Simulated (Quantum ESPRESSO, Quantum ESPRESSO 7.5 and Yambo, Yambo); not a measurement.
**GaN (F-43m): bands and cutoff in G0W0 with Yambo**

Wanted: a converged G0W0 gap of GaN (F-43m), or an estimate of the limit.

Calculated with Quantum ESPRESSO 7.5 and Yambo 5.3.0; PBE and many-body steps on it, plane waves.

### Step 1. Starting point

It takes space group F-43m (No. 216, cubic). Conventional cell: a = 4.507 Å, b = 4.507 Å, c = 4.507 Å, α = 90.00°, β = 90.00°, γ = 90.00°. Nearest to Ga lie 4 N at 1.95 Å. Nearest to N lie 4 Ga at 1.95 Å. Farther neighbours and most contacts between anions are not listed.

The cell and positions are those that the Materials Project relaxed with its own functionals (PBE, PBE+U or r2SCAN), kept fixed. This is not the form that GaN usually takes at ambient conditions.

### Step 2. Empty states on the mesh, 6×6×6 mesh, 155 bands

This step: Quantum ESPRESSO 7.5; DFT, PBE, plane waves, norm-conserving pseudopotentials.

The sums over transitions need many empty states on a uniform mesh; this step solves for them.

Input file pw.in:

```
&control
  calculation = 'nscf'
  prefix = 'x'
  outdir = 'o'
  pseudo_dir = 'pseudo'
/
&system
  ibrav = 0
  nat = 2
  ntyp = 2
  ecutwfc = 72.0
  nbnd = 155
  force_symmorphic = .true.
/
&electrons
  conv_thr = 1e-9
  electron_maxstep = 80
  diago_full_acc = .true.
  diago_thr_init = 5e-6
/
ATOMIC_SPECIES
  Ga 69.723 Ga.upf
  N 14.007 N.upf
CELL_PARAMETERS angstrom
  0.0000000000 2.2535006075 2.2535006075
  2.2535006075 0.0000000000 2.2535006075
  2.2535006075 2.2535006075 0.0000000000
ATOMIC_POSITIONS crystal
  Ga 0.0000000000 0.0000000000 0.0000000000
  N 0.7500000000 0.7500000000 0.7500000000
K_POINTS automatic
  6 6 6 0 0 0
```

The run is started by

```console
$ OMP_NUM_THREADS=1 mpirun -n 4 pw.x -nk 4 -in pw.in > pw.out
```

What it wrote:

```text
Program PWSCF v.7.5 starts

     This program is part of the open-source Quantum ESPRESSO suite
     for quantum simulation of materials; please cite
         "P. Giannozzi et al., J. Phys.:Condens. Matter 21 395502 (2009);
         "P. Giannozzi et al., J. Phys.:Condens. Matter 29 465901 (2017);
         "P. Giannozzi et al., J. Chem. Phys. 152 154105 (2020);
     in publications or presentations arising from this work. More details at

     Atomic positions and unit cell read from directory:
     o/x.save/

     Message from routine setup:
[...]
k = 0.2357 0.2357-0.2357 (  1609 PWs)   bands (ev):

[...]
116.8085 117.6579 118.7743 120.0137 120.0137 120.8259 123.4296 123.4692
     [... 8 further rows ...]
   183.6337 183.7844 185.2170 185.2170 185.8935 188.3633 190.1436 190.1436
   193.7708 195.2555 196.2810

          k =-0.3536-0.3536 0.3536 (  1568 PWs)   bands (ev):

     [... further k-points ...]

     highest occupied, lowest unoccupied level (ev):    10.5902   12.3489

     XML data file, pseudopotentials, collected wavefunctions

=------------------------------------------------------------------------------=
   JOB DONE.
=------------------------------------------------------------------------------=
```

The job ended after 9.8 s (4 MPI ranks of Arm Neoverse V1, shared host; peak memory 0.27 GiB; 39 s of CPU time).

Numbers from this step:

```
gap                                                           : 1.759 eV
k of the valence top                                          : 0, 0, 0
k of the conduction bottom                                    : 0, 0, 0
least direct gap                                              : 1.759 eV
k points computed                                             : 16
lowest point of the top converged band, above the valence top : 180.8681 eV
```

On this mesh the gap is 1.759 eV.

The density comes from a self-consistent run that is not shown.

### Step 3. Conversion and set-up

This step: Yambo 5.3.0; conversion and set-up on PBE, plane waves, norm-conserving pseudopotentials.

The states are converted to the many-body program's format and the q mesh is built.

The run is started by

```console
$ (cd o/x.save; p2y > p2y.log; mv SAVE ../..); yambo > setup.log
```

What it wrote:

```text
 Yambo, version 5.3.0

 [02] CORE Variables Setup
 =========================

  [02.01] Unit cells
  ==================

  Cell kind             :  FCC
  Atoms in the cell     :  Ga  N
  number of Ga atoms    :  1
  number of N  atoms    :  1

  List of atomic masses
  Mass of Ga    :  69.72300
  Mass of N     :  14.00700

  List of atomic coordinates    : [cc]
  Ga1       :  0.000000  0.000000  0.000000  order 1
  N1       :  6.387748  6.387748  6.387748  order 2

  Alat factors          :  4.258499  4.258499  4.258499 [a.u.]
  Direct lattice volume :  154.4542 [a.u.]
[...]
Q [ 1]         [rlu]:  0.000000  0.000000  0.000000
 Q [ 2]         [rlu]:  0.28534E-17  0.28534E-17  0.16667
 Q [ 3]         [rlu]:  0.57068E-17  0.57068E-17  0.33333
[...]
Q [ 8]         [rlu]: -0.21514E-16  0.16667     -0.33333
 Q [ 9]         [rlu]:  0.32371E-17  0.16667     -0.16667
 Q [10]         [rlu]: -0.57063E-17  0.33333      0.33333
     [... 4 further rows ...]
 Q [15]         [rlu]:  0.166667  0.333333 -0.333333
 Q [16]         [rlu]:  0.166667 -0.500000 -0.333333

  [03.01] X indexes
  =================

   [03.01.01] Sigma indexes
   ========================

 [06] Game Over & Game summary
```

### Step 4. 27 bands, 74.8 eV

G0W0 replaces the xc potential by the self-energy, built once from these orbitals. Only a window of levels is corrected, while the sums run over the empty bands that the input names.

This step: G0W0 on PBE, plane waves, norm-conserving pseudopotentials.

Input file gw1.in:

```
HF_and_locXC
gw0
dyson
ppa
em1d
rim_cut
RandQpts= 1000000
RandGvec= 1 RL
EXXRLvcs= 72 Ry
VXCRLvcs= 288 Ry
Chimod= "HARTREE"
% BndsRnXp
 1 | 27 |
%
NGsBlkXp= 5.5 Ry
% LongDrXp
 1 | 1 | 1 |
%
% GbndRnge
 1 | 27 |
%
DysSolver= "n"
ExtendOut
PPAPntXp= 27.21138 eV
% QPkrange
 1 | 1 | 8 | 11 |
%
```

The run is started by

```console
$ OMP_NUM_THREADS=1 mpirun -n 4 yambo -F gw1.in -J gw1 -C gw1 > gw1.log
```

What it wrote:

```text
 Yambo, version 5.3.0

 [02] CORE Variables Setup
 =========================

  [... cell, symmetries and grids as in the set-up ...]

  [02.05] Energies & Occupations
  ==============================

  [X] === General ===
  [X] Electronic Temperature                        :  0.000000  0.000000 [eV K]
  [X] Bosonic    Temperature                        :  0.000000  0.000000 [eV K]
  [X] Finite Temperature mode                       : no
  [X] El. density                                   :  0.78645E+24 [cm-3]
  [X] Fermi Level                                   :  10.59023 [eV]

  [X] === Gaps and Widths ===
  [X] Conduction Band Min                           :  1.758709 [eV]
  [X] Valence Band Max                              :  0.000000 [eV]
  [X] Filled Bands                                  :   9
  [X] Empty Bands                                   :   10  155
  [X] Direct Gap                                    :  1.758709 [eV]
  [X] Direct Gap localized at k                     :  1
  [X] Indirect Gap                                  :  1.758709 [eV]
  [X] Indirect Gap between kpts                     :  1  1
  [X] Last valence band width                       :  3.415581 [eV]
  [X] 1st conduction band width                     :  4.786272 [eV]

 [03] Transferred momenta grid and indexing
 ==========================================

 IBZ Q-points                                      :  16
 BZ  Q-points                                      :  216

 K/Q-points units:
 rlu = crystal or reduced units; cc = cartesian coordinates; iku = interal k-units

 Q [ 1]         [rlu]:  0.000000  0.000000  0.000000
 Q [ 2]         [rlu]:  0.28534E-17  0.28534E-17  0.16667
 Q [ 3]         [rlu]:  0.57068E-17  0.57068E-17  0.33333
 Q [ 4]         [rlu]: -0.21514E-16 -0.21514E-16 -0.50000
 Q [ 5]         [rlu]: -0.28532E-17  0.16667      0.16667
 Q [ 6]         [rlu]: -0.16186E-17  0.16667      0.33333
 Q [ 7]         [rlu]: -0.41609E-17  0.16667      0.50000
 Q [ 8]         [rlu]: -0.21514E-16  0.16667     -0.33333
 Q [ 9]         [rlu]:  0.32371E-17  0.16667     -0.16667
 Q [10]         [rlu]: -0.57063E-17  0.33333      0.33333
     [... 4 further rows ...]
 Q [15]         [rlu]:  0.166667  0.333333 -0.333333
 Q [16]         [rlu]:  0.166667 -0.500000 -0.333333

 [04] Coloumb potential Random Integration (RIM)
 ===============================================

  [04.01] RIM initialization
  ==========================

  * Diagonal components only detected *

  8 x (sBL volume)        :  0.059481 [a.u.]
  sBZ random points       :  1000000
  Points outside the sBZ  :   7996195
  RL volume               :  1.605979 [a.u.]
  Integrated volume       :  1.606744 [a.u.]

  [04.02] RIM integrals
  =====================

  Gamma point sphere radius             :  0.070807 [a.u.]
  Points outside the sphere             :   799659
  [Int_sBZ(q=0) 1/q^2]*(Vol_sBZ)^(-1/3) =:  7.764404
                                 should be <:  7.795600

  Summary of Coulomb integrals for non-metallic bands |Q|[au] RIM/Bare

  Q [1] 0.100000E-4 0.995998 * Q [2] 0.212962 1.064319
  Q [5] 0.245908 1.063520 * Q [9] 0.347766 1.026772
  Q [6] 0.407792 1.019084 * Q [3] 0.425925 1.016617
  Q [10] 0.491815 1.013507 * Q [8] 0.535943 1.011324
  Q [14] 0.549866 1.010344 * Q [7] 0.602348 1.008581
  Q [11] 0.638887 1.007858 * Q [4] 0.638887 1.008039
  Q [12] 0.695532 1.006949 * Q [15] 0.727405 1.006369
  Q [13] 0.737723 1.006174 * Q [16] 0.777628 1.005499

 [WARNING] [Xp] User bands 1-27 break level degeneracy

 [05] Dipoles
 ============

  [05.01] Setup: observables and procedures
  =========================================

 [06] Dynamic Dielectric Matrix (PPA)
 ====================================

 [WR./gw1//ndb.pp]---------------------------------------------------------------
  Brillouin Zone Q/K grids (IBZ/BZ)                :   16  216   16  216
  RL vectors                                       :  2109 [WF]
  Coulomb cutoff potential                         : none
  Electronic Temperature                           :  0.000000 [K]
  Bosonic    Temperature                           :  0.000000 [K]
  PPA    diel. fun.  energies                      : Perdew, Burke & Ernzerhof(X)+Perdew, Burke & Ernzerhof(C)
  wavefunctions                                    : Perdew, Burke & Ernzerhof(X)+Perdew, Burke & Ernzerhof(C)
  Global Gauge                                     : length
  X matrix size                                    :   59
  X band range                                     :   1  27
  X e/h energy range                               : -1.000000 -1.000000 [eV]
  X Time ordering                                  : R
  X Hxc Kernel                                     : HARTREE
  X Drude frequency                                :  0.000000  0.000000
  X poles                                          :  100.0000 [o/o]
  RL vectors in the sum                            :  2109
  [r,Vnl] included                                 : yes
  Field direction                                  :  0.577350E-5  0.577350E-5  0.577350E-5
  BZ energy Double Grid                            : no
  BZ energy DbGd points                            : 0
  BZ Q point size factor                           : -1.000000
  X Optical Averaged directions                    : none

 [07] Local Exchange-Correlation + Non-Local Fock
 ================================================

 [VXC] Plane waves :  12675
 [EXS] Plane waves :  1687

 QP @ state[ 1 ] K range:  1  1
 QP @ state[ 1 ] b range:   8  11

 [xc] Functional : Perdew, Burke & Ernzerhof(X)+Perdew, Burke & Ernzerhof(C)
 [xc] LIBXC used to calculate xc functional
  PP Number of Atomic Species                      :  2
  NLCC RL compoments                               :  12675
  PP Number of Atomic Species                      :  2
  NLCC RL compoments                               :  12675

 [xc] E_xc :  -11.71164 [Ha]
      E_xc :  -23.42327 [Ry]

  Local XC kind (lXC) : Perdew, Burke & Ernzerhof(X)+Perdew, Burke & Ernzerhof(C)
  Non-Local XC kind (nlXC) : Hartree-Fock

  Corrections @ K [1] :  [eV]
 <8|nlXC|8> = -21.19065 -0.29103E-16 <8|lXC|8> = -18.35590 -0.75527E-15
 <9|nlXC|9> = -21.19062  0.98428E-17 <9|lXC|9> = -18.35590  0.70806E-16
 <10|nlXC|10> = -10.05464  0.18812E-17 <10|lXC|10> = -13.89297 -0.18882E-15
 <11|nlXC|11> = -7.218003  0.74507E-18 <11|lXC|11> = -12.13462  0.18882E-15

 [08] Dyson equation: Newton solver
 ==================================

  [08.01] G0W0 (W PPA)
  ====================

  [  GW  ] Bands range     :   1  27
  [GW/PPA] G damping       :  0.100000 [eV]

  QP @ state[ 1 ] K range:  1  1
  QP @ state[ 1 ] b range:   8  11

   Sc/G bands                                       :   1  27
   Sc/G damping                                     :  0.100000 ev
   Sc bands terminator                              : no
   Sx RL components                                 :  1687

   QP @ state[ 1 ] K range                          :  1  1
   QP @ state[ 1 ] b range                          :   8  11
   GF energies kind                                 : Perdew, Burke & Ernzerhof(X)+Perdew, Burke & Ernzerhof(C)
   GF WF`s kind                                     : Perdew, Burke & Ernzerhof(X)+Perdew, Burke & Ernzerhof(C)
   Xs energies kind                                 : Perdew, Burke & Ernzerhof(X)+Perdew, Burke & Ernzerhof(C)
   Xs WF`s kind                                     : Perdew, Burke & Ernzerhof(X)+Perdew, Burke & Ernzerhof(C)

 [11] Game Over & Game summary
```

Numbers from this step:

| Property | Result |
| --- | --- |
| G0W0 gap on the points computed | 1.988 eV |
| starting gap on the mesh | 1.759 eV |
| k of the valence top | 0, 0, 0 |
| k of the conduction bottom | 0, 0, 0 |
| least direct G0W0 gap on the computed points | 1.988 eV |
| Z at the valence top | 0.7948 |
| Z at the conduction bottom | 0.8192 |

The gap on the mesh goes from 1.76 eV to 1.99 eV, a correction of +0.23 eV.

[end of part 1 of 2]

[Paths, hosts, dates, memory and timing lines, banners, echoed tables and standing remarks are left out of the program output.]

[Logs are printed without paths, hosts, clocks, repeated set-up lines and the standing remarks that a program may print on its own settings, such as how far it seeks lower states.]

[Runs of the session that timed out or met a known fault of the program may be left out.]

[Hosts, paths, dates, database ids (printed as entryN), source tags and the programs' standing remarks are cut or masked in the printed files.]
